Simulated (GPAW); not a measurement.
BeTe (F-43m): refractive index against wavelength

The refractive index of BeTe (F-43m) below the direct gap (3.61 eV on the mesh) is read from one computed spectrum, n = √(Re ε).

Cell: a, b, c = 3.917, 3.917, 3.917 Å (primitive vectors), 2 atoms.

Method: GPAW 26.7.0, RPBE, RPA, k-mesh 16×16×16, local fields up to 50 eV, Lorentzian half width 0.1 eV.

Launch of the response step: `OMP_NUM_THREADS=1 python df.py`. The run took 57 s, its band step included, on 1 thread of Arm Neoverse V2 (shared host).

```tsv
wavelength (nm)	photon energy E (eV)	n
1550	0.800	2.6554
1310	0.946	2.6653
1064	1.165	2.6837
850	1.459	2.7156
700	1.771	2.7603
633	1.959	2.7933
532	2.331	?
```

In the single-oscillator model n² − 1 = E₀E_d/(E₀² − E²), so 1/(n² − 1) = E₀/E_d − E²/(E₀E_d) is linear in E².

Working, on the rows shown:

| x = E² (eV²) | y = 1/(n² − 1) |
| --- | --- |
| 0.639837 | 0.165258 |
| 0.895757 | 0.163832 |
| 1.35784 | 0.161232 |
| 2.12762 | 0.156875 |
| 3.13716 | 0.151074 |
| 3.83641 | 0.147004 |

Means: x̄ = 1.9991, ȳ = 0.15755. Σ(x − x̄)(y − ȳ) = -0.0466, Σ(x − x̄)² = 8.164. Slope = -0.0466 / 8.164 = -0.005708; intercept = ȳ − slope · x̄ = 0.16896. Turned back into n, the line misses the rows shown by at most 0.00047.

Q: Predict the last column of the withheld row from the fit.

A: At x = 5.4314 the line gives y = 0.13795, that is 2.8721. The run gave 2.8762, so the extrapolation is off by 0.0041, 1.9 % of the range in the table.

Refitted with all rows, the slope is -0.005781 and the intercept 0.16907. These give E₀ = √(intercept/−slope) = 5.41 eV and E_d = E₀/intercept = 32.0 eV; E₀ is 1.5 times the direct gap. The electronic limit at long wavelengths, without lattice vibrations, is n = √(1 + 1/intercept) = 2.630. The cell comes from an older database entry, whose edges can be off by a per cent or so. Excitons are left out; RPBE gaps are as a rule too small. The values come from a sum over the points of one k-mesh and carry its error, which grows as the direct gap shrinks. Spin-orbit coupling is left out.

[Logs are printed without paths, hosts, clocks, repeated set-up lines and the standing remarks that a program may print on its own settings, such as how far it seeks lower states.]
